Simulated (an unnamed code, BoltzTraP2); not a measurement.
# H: band edges, effective masses and transport

Aim: where do the bands of H have their extrema, how heavy are electrons and holes, and what Seebeck coefficient follows?

Method: DFT PBEsol, scalar-relativistic, plane waves, PAW, in the unnamed code.

This is a report of a sequence of runs, with most program output left out.

## 1. The starting structure

It takes space group I4/mmm (No. 139, tetragonal). Conventional cell: a = 3.383 Å, b = 3.383 Å, c = 4.117 Å, α = 90.00°, β = 90.00°, γ = 90.00°. Nearest to H lie 1 H at 0.74 Å.

## 2. A first look on a coarse mesh

A cheap first run: it tells metal from semiconductor and sets the mesh and the occupations of what follows.

File input.yaml:

```yaml
crystal:
  lattice:
    - [-1.691534, 1.691534, 2.058474]
    - [1.691534, -1.691534, 2.058474]
    - [1.691534, 1.691534, -2.058474]
  atoms:
    - { symbol: H, position: [0.909862, 0.909862, 0.0] }
    - { symbol: H, position: [0.090138, 0.090138, 0.0] }
kpoints:
  mp_grid: { grid: [8, 8, 8] }
hamiltonian:
  xc: pbesol
scf:
  occupations: { method: gaussian, width: 0.1 }
output:
  forces: true
  stress: true
  eigenvalues: true
```

Command:

```bash
$ dft run input.yaml --threads 2 --pin off --max-ram 5120MiB --backend cpu --events-out ev --progress --plain --runs-dir out
```

The job ended after 1.1 s (2 threads of Arm Neoverse N1, shared host; peak memory 0.23 GiB).

This step gave:

| Item | Value |
| --- | --- |
| free energy | -31.23 eV |
| pressure | 1.145 GPa |
| energy per atom | -15.61 eV |
| volume per atom | 11.78 Å³ |
| VBM k | -0.5, -0.5, -0.5 |
| CBM k | 0, -0.5, 0 |
| gap on the ground-state mesh | 8.749 eV |
| direct gap on the ground-state mesh | 9.577 eV |

Force by atom:

| atom | x (eV/Å) | y (eV/Å) | z (eV/Å) | size |
| --- | --- | --- | --- | --- |
| H1 | 0.000 | 0.000 | -0.602 | 0.602 |
| H2 | 0.000 | 0.000 | 0.602 | 0.602 |

The cell starts compressed (1.1 GPa), and the mesh shows a gap of 8.75 eV.

## 3. Rough relaxation

The start is far from rest, so a rough relaxation on the coarse mesh comes first.

Changes to input.yaml since step 2:

```diff
@@ -18 +18,6 @@
   eigenvalues: true
+relax:
+  adjacent_minimum: "off"
+  f_tol: 0.05
+  max_steps: 80
+  cell: { stress_tol: 0.5 }
```

Wall time 1.7 s (2 threads); peak memory 0.25 GiB; 3.2 s of CPU time.

Relaxation path:

| step | energy less that of the first step (eV) | largest force component (eV/Å) | pressure (GPa) | volume (Å³) |
| --- | --- | --- | --- | --- |
| 1 | 0.0000 | 0.6024 | 1.15 | 23.56 |
| 2 | -0.0050 | 0.0438 | 0.19 | 23.73 |
| 3* | -0.0052 | 0.0436 | 0.19 | 23.73 |

Relaxation steps marked * repeat the geometry before them on a plane-wave basis chosen anew for their cell, so energy and pressure can jump there.

The run keeps the 16 symmetry operations that it works with, so distortions that break them were not tested.

| conventional cell, symmetrised | before | after | change |
| --- | --- | --- | --- |
| a (Å) | 3.383 | 3.390 | +0.2 % |
| b (Å) | 3.383 | 3.390 | +0.2 % |
| c (Å) | 4.117 | 4.130 | +0.3 % |
| volume (Å³/atom) | 11.78 | 11.86 | +0.7 % |

The relaxed structure:

```xyz
2
Lattice="-1.6949 1.6949 2.0651 1.6949 -1.6949 2.0651 1.6949 1.6949 -2.0651" Properties=species:S:1:pos:R:3 pbc="T T T"
H     0.0000    0.0000    3.7511
H     0.0000    0.0000    0.3791
```

Numbers from this step:

```yaml
pressure: 0.1948 GPa
energy_per_atom: -15.62 eV
volume_per_atom: 11.86 Å³
gap_on_the_ground_state_mesh: 8.587 eV
direct_gap_on_the_ground_state_mesh: 9.425 eV
```

The relaxation ends with a largest force component of 0.044 eV/Å and a pressure of 0.19 GPa.

## 4. Relaxing the structure

Gaps and masses hang on the geometry, which is therefore relaxed at this level first.

File input.yaml:

```yaml
crystal:
  lattice:
    - [-1.6948505286, 1.6948505286, 2.0650943922]
    - [1.6948505286, -1.6948505286, 2.0650943922]
    - [1.6948505286, 1.6948505286, -2.0650943922]
  atoms:
    - { symbol: H, position: [0.9082202194, 0.9082202194, 0.0] }
    - { symbol: H, position: [0.0917797806, 0.0917797806, 0.0] }
kpoints:
  mp_grid: { grid: [10, 10, 10] }
hamiltonian:
  xc: pbesol
scf:
  occupations: { method: gaussian, width: 0.02 }
output:
  forces: true
  stress: true
  eigenvalues: true
relax:
  adjacent_minimum: "off"
  f_tol: 0.005
  max_steps: 80
  cell: { stress_tol: 0.05 }
```

The job ended after 9.6 s (2 threads; peak memory 0.27 GiB; 18 s of CPU time).

Relaxation path:

| step | energy less that of the first step (eV) | largest force component (eV/Å) | pressure (GPa) | volume (Å³) |
| --- | --- | --- | --- | --- |
| 1 | 0.0000 | 0.0436 | 0.19 | 23.73 |
| 2 | 0.0000 | 0.0017 | 0.11 | 23.88 |
| 3 | 0.0003 | 0.0465 | -0.01 | 24.43 |
| 4 | 0.0008 | 0.0427 | -0.05 | 25.12 |
| 5 | 0.0011 | 0.0134 | -0.02 | 25.40 |
| 6 | 0.0011 | 0.0025 | -0.01 | 25.39 |
| 7* | -0.0010 | 0.0025 | 0.06 | 25.39 |
| 8 | -0.0006 | 0.0006 | 0.04 | 25.96 |
| 9 | 0.0003 | 0.0106 | 0.02 | 26.89 |
| 10 | 0.0003 | 0.0018 | 0.00 | 26.90 |
| 11* | -0.0014 | 0.0016 | 0.02 | 26.90 |

Relaxation steps marked * repeat the geometry before them on a plane-wave basis chosen anew for their cell, so energy and pressure can jump there.

The run keeps the 16 symmetry operations that it works with, so distortions that break them were not tested.

| conventional cell, symmetrised | before | after | change |
| --- | --- | --- | --- |
| a (Å) | 3.390 | 3.508 | +3.5 % |
| b (Å) | 3.390 | 3.508 | +3.5 % |
| c (Å) | 4.130 | 4.373 | +5.9 % |
| volume (Å³/atom) | 11.86 | 13.45 | +13.4 % |

The atoms that moved most (Å, as changes of fractional coordinates times the final cell):

| atom | dx | dy | dz | length |
| --- | --- | --- | --- | --- |
| H1 | 0.000 | 0.000 | 0.022 | 0.022 |
| H2 | 0.000 | 0.000 | -0.022 | 0.022 |

The relaxed structure:

```xyz
2
Lattice="-1.7539 1.7539 2.1865 1.7539 -1.7539 2.1865 1.7539 1.7539 -2.1865" Properties=species:S:1:pos:R:3 pbc="T T T"
H     0.0000    0.0000    3.9934
H     0.0000    0.0000    0.3797
```

This step gave:

* pressure: 0.02352 GPa
* volume per atom: 13.45 Å³
* gap on the ground-state mesh: 8.866 eV
* direct gap on the ground-state mesh: 9.517 eV

The relaxation ends with a largest force component of 0.0016 eV/Å and a pressure of 0.02 GPa.

## 5. Relaxing the structure

This relaxation starts from the cell in which the run before ended, with a plane-wave basis chosen for that cell.

input.yaml, the sections that differ from step 4:

```yaml
crystal:
  lattice:
    - [-1.7538629725, 1.7538629725, 2.1865341731]
    - [1.7538629725, -1.7538629725, 2.1865341731]
    - [1.7538629725, 1.7538629725, -2.1865341731]
  atoms:
    - { symbol: H, position: [0.9131797511, 0.9131797511, 0.0] }
    - { symbol: H, position: [0.0868202489, 0.0868202489, 0.0] }
output:
  forces: true
  stress: true
  eigenvalues: true
  write_density: true
  write_potential: true
  elf: true
  volumetric_format: npy
# kpoints, hamiltonian, scf, relax: as in step 4
```

Run time: 1.9 s. Hardware: 2 threads; peak memory 0.27 GiB; 3.6 s of CPU time.

Little changed from the start: no atom moved by 0.005 Å and no cell edge by 0.1 %.

Numbers from this step:

```yaml
pressure: 0.02353 GPa
gap_on_the_ground_state_mesh: 8.865 eV
```

## 6. Tight relaxation

The runs that follow take small differences, which need a base closer to rest than an ordinary relaxation gives.

input.yaml, the sections that differ from step 5:

```yaml
scf:
  occupations: { method: fixed }
output:
  forces: true
  stress: true
  eigenvalues: true
relax:
  adjacent_minimum: "off"
  f_tol: 0.001
  max_steps: 60
  cell: { stress_tol: 0.01 }
# crystal, kpoints, hamiltonian: as in step 5
```

It took 11 s on 2 threads; peak memory 0.26 GiB.

The steps of the relaxation:

| step | energy less that of the first step (eV) | largest force component (eV/Å) | pressure (GPa) | volume (Å³) |
| --- | --- | --- | --- | --- |
| 1 | 0.0000 | 0.0016 | 0.02 | 26.90 |
| 2 | 0.0000 | 0.0001 | 0.02 | 26.94 |
| 3 | 0.0005 | 0.0043 | 0.01 | 27.45 |
| 4 | 0.0005 | 0.0003 | 0.00 | 27.45 |
| 5* | -0.0001 | 0.0004 | 0.02 | 27.45 |
| 6 | 0.0001 | 0.0001 | 0.01 | 27.61 |
| 7 | 0.0004 | 0.0015 | 0.00 | 27.97 |
| 8 | 0.0004 | 0.0000 | 0.00 | 27.97 |
| 9* | -0.0001 | 0.0000 | 0.01 | 27.97 |
| 10 | 0.0000 | 0.0000 | 0.01 | 28.05 |
| 11 | 0.0002 | 0.0006 | 0.00 | 28.31 |
| 12* | -0.0001 | 0.0008 | 0.00 | 28.31 |

Relaxation steps marked * repeat the geometry before them on a plane-wave basis chosen anew for their cell, so energy and pressure can jump there.

The run keeps the 16 symmetry operations that it works with, so distortions that break them were not tested.

| conventional cell, symmetrised | before | after | change |
| --- | --- | --- | --- |
| a (Å) | 3.508 | 3.554 | +1.3 % |
| b (Å) | 3.508 | 3.554 | +1.3 % |
| c (Å) | 4.373 | 4.483 | +2.5 % |
| volume (Å³/atom) | 13.45 | 14.15 | +5.2 % |

The relaxed structure:

```xyz
2
Lattice="-1.7770 1.7770 2.2413 1.7770 -1.7770 2.2413 1.7770 1.7770 -2.2413" Properties=species:S:1:pos:R:3 pbc="T T T"
H     0.0000    0.0000    4.1029
H     0.0000    0.0000    0.3796
```

This step gave:

| Item | Value |
| --- | --- |
| pressure | 0.003119 GPa |
| volume per atom | 14.15 Å³ |
| gap on the ground-state mesh | 8.973 eV |
| direct gap on the ground-state mesh | 9.556 eV |

The cell grew by 5.2 % in volume. First to last step the energy falls by 0.000 eV, across changes of basis; the largest move, 0.010 Å, is that of H1 and 1 other atom alike.

## 7. Bands over the whole zone

A mesh of 16×16×16 points at fixed density shows where the extrema lie and feeds the interpolation.

File input.yaml:

```yaml
crystal:
  lattice:
    - [-1.7769716464, 1.7769716464, 2.2412544899]
    - [1.7769716464, -1.7769716464, 2.2412544899]
    - [1.7769716464, 1.7769716464, -2.2412544899]
  atoms:
    - { symbol: H, position: [0.9153142768, 0.9153142768, 0.0] }
    - { symbol: H, position: [0.0846857232, 0.0846857232, 0.0] }
kpoints:
  mp_grid: { grid: [10, 10, 10] }
  band_path:
    path:
      - [[0.0, 0.0, 0.0], [0.0, 0.0, 0.5], [0.25, 0.25, 0.25], [0.0, 0.5, 0.0], [0.0, 0.0, 0.0], [0.5, 0.5, -0.5], [0.40715155, 0.59284845, -0.40715155]]
      - [[-0.40715155, 0.40715155, 0.40715155], [0.0, 0.0, 0.0]]
      - [[0.0, 0.0, 0.5], [-0.31430309, 0.31430309, 0.5]]
      - [[0.5, 0.5, -0.31430309], [0.5, 0.5, -0.5]]
    npoints: 8
hamiltonian:
  xc: pbesol
scf:
  occupations: { method: gaussian, width: 0.01 }
  n_extra_bands: 8
output:
  eigenvalues: true
  boltztrap: { nscf_kmesh: [16, 16, 16] }
checkpoint:
  read: start.run
  write: ck
  compress: false
  write_wavefunctions: false
  write_every: 100000
```

Wall time 2.9 s (2 threads); peak memory 0.26 GiB; 5.4 s of CPU time.

Electronic bands along the path, in eV, zero at the Fermi level of the run; v1 is the highest filled band, c1 the lowest empty one:

| point | v1 | c1 | c2 |
| --- | --- | --- | --- |
| Γ | -6.24 | 8.08 | 11.46 |
| halfway | -5.62 | 6.93 | 9.85 |
| X | -4.88 | 6.16 | 8.79 |
| halfway | -4.85 | 6.62 | 7.40 |
| P | -4.81 | 6.68 | 8.00 |
| halfway | -4.95 | 5.17 | 9.24 |
| N | -5.07 | 4.49 | 11.41 |
| halfway | -5.71 | 6.16 | 11.86 |
| Γ | -6.24 | 8.08 | 11.46 |
| halfway | -5.41 | 5.53 | 12.87 |
| M | -4.49 | 5.24 | 10.37 |
| halfway | -4.50 | 5.33 | 9.55 |
| S | -4.55 | 5.60 | 8.39 |
| jump to S0 | -4.55 | 5.60 | 8.39 |
| halfway | -5.45 | 6.73 | 8.63 |
| Γ | -6.24 | 8.08 | 11.46 |
| jump to X | -4.88 | 6.16 | 8.79 |
| halfway | -4.79 | 6.73 | 7.51 |
| R | -4.60 | 5.95 | 8.43 |
| jump to G | -4.60 | 5.95 | 8.43 |
| halfway | -4.52 | 5.42 | 9.54 |
| M | -4.49 | 5.24 | 10.37 |

On this path the gap is indirect, 8.97 eV, with the valence top at M and the conduction bottom at N. The least direct gap is 9.56 eV.

## 8. Effective masses

The curvature is taken from levels at small steps around each extremum, in 13 directions and at two step lengths.

input.yaml, the sections that differ from step 7:

```yaml
kpoints:
  mp_grid: { grid: [10, 10, 10] }
output:
  eigenvalues: true
  eigenstates:
    kpoints:
      - [0.0, -0.5, 0.0]
      - [-0.002262511, -0.497737489, 0.002262511]
      - [0.002262511, -0.502262511, 0.002262511]
      - [0.002853654, -0.497146346, -0.002853654]
      - [0.0, -0.5, 0.003199673]
      - [-0.003199673, -0.496800327, 0.0]
      - [0.000418001, -0.496382325, -0.000418001]
      - [-0.003617675, -0.500418001, 0.003617675]
      [... 151 more points cut here ...]
# crystal, hamiltonian, scf, checkpoint: as in step 7
```

Elapsed: 1.9 s, on 2 threads; peak memory 0.25 GiB.

This step gave:

```
gap                             : 8.973 eV
least direct gap at the extrema : 9.556 eV
```

Principal masses from central differences at 0.008 and 0.03 1/Å; none where several bands meet, where no mass tensor could be fitted or where the gap at the point is too small for a parabola. Band extrema:

| band | point | k1 | k2 | k3 | valleys in the zone | degeneracy | E - E_VBM (eV) | direct gap there (eV) | m1 (m_e) | m2 (m_e) | m3 (m_e) | DOS mass of one valley (m_e) | conductivity mass (m_e) | non-parabolicity (1/eV) |
| --- | --- | --- | --- | --- | --- | --- | --- | --- | --- | --- | --- | --- | --- | --- |
| conduction | N | 0 | -0.5 | 0 | 4 | 1 | 8.973 | 9.556 | 0.528 | 1.08 | 1.44 | 0.936 | 0.853 | - |
| valence | M | -0.5 | -0.5 | -0.5 | 1 | 1 | 0 | 9.73 | 1.58 | 6.84 | 6.84 | 4.2 | 3.24 | - |
| valence | P | 0.25 | 0.25 | 0.25 | 2 | 1 | -0.3267 | 11.49 | 4.64 | 4.64 | 12.5 | 6.46 | 5.87 | - |

Cartesian directions of the cell. Directional masses, by row:

| band | point | branch from the edge | offset from the edge (eV) | m along 100 (m_e) | m along 010 (m_e) | m along 001 (m_e) | m along 110 (m_e) | m along 101 (m_e) | m along 011 (m_e) | m along 111 (m_e) |
| --- | --- | --- | --- | --- | --- | --- | --- | --- | --- | --- |
| conduction | N | 1 | 0 | 0.993 | 1.07 | 0.644 | 1.03 | 0.536 | 0.804 | 0.661 |
| valence | M | 1 | 0 | 6.83 | 6.83 | 1.58 | 6.84 | 2.56 | 2.56 | 3.24 |
| valence | P | 1 | 0 | 4.66 | 4.66 | 12.9 | 4.66 | 6.74 | 6.74 | 5.83 |

Band alignment, in eV, zero at the valence-band maximum:

|  | energy (eV) |
| --- | --- |
| conduction N | 8.97 |
| valence M | 0.00 |
| valence P | -0.33 |

The refined gap is 8.973 eV, within a few meV of the value on the ground-state mesh.

[end of part 1 of 2]

[Launcher and loader lines and one remark on files are left out of these logs.]

[Logs are printed without paths, hosts, clocks, repeated set-up lines and the standing remarks that a program may print on its own settings, such as how far it seeks lower states.]

[Hosts, paths, dates, database ids (printed as entryN), source tags and the programs' standing remarks are cut or masked in the printed files.]
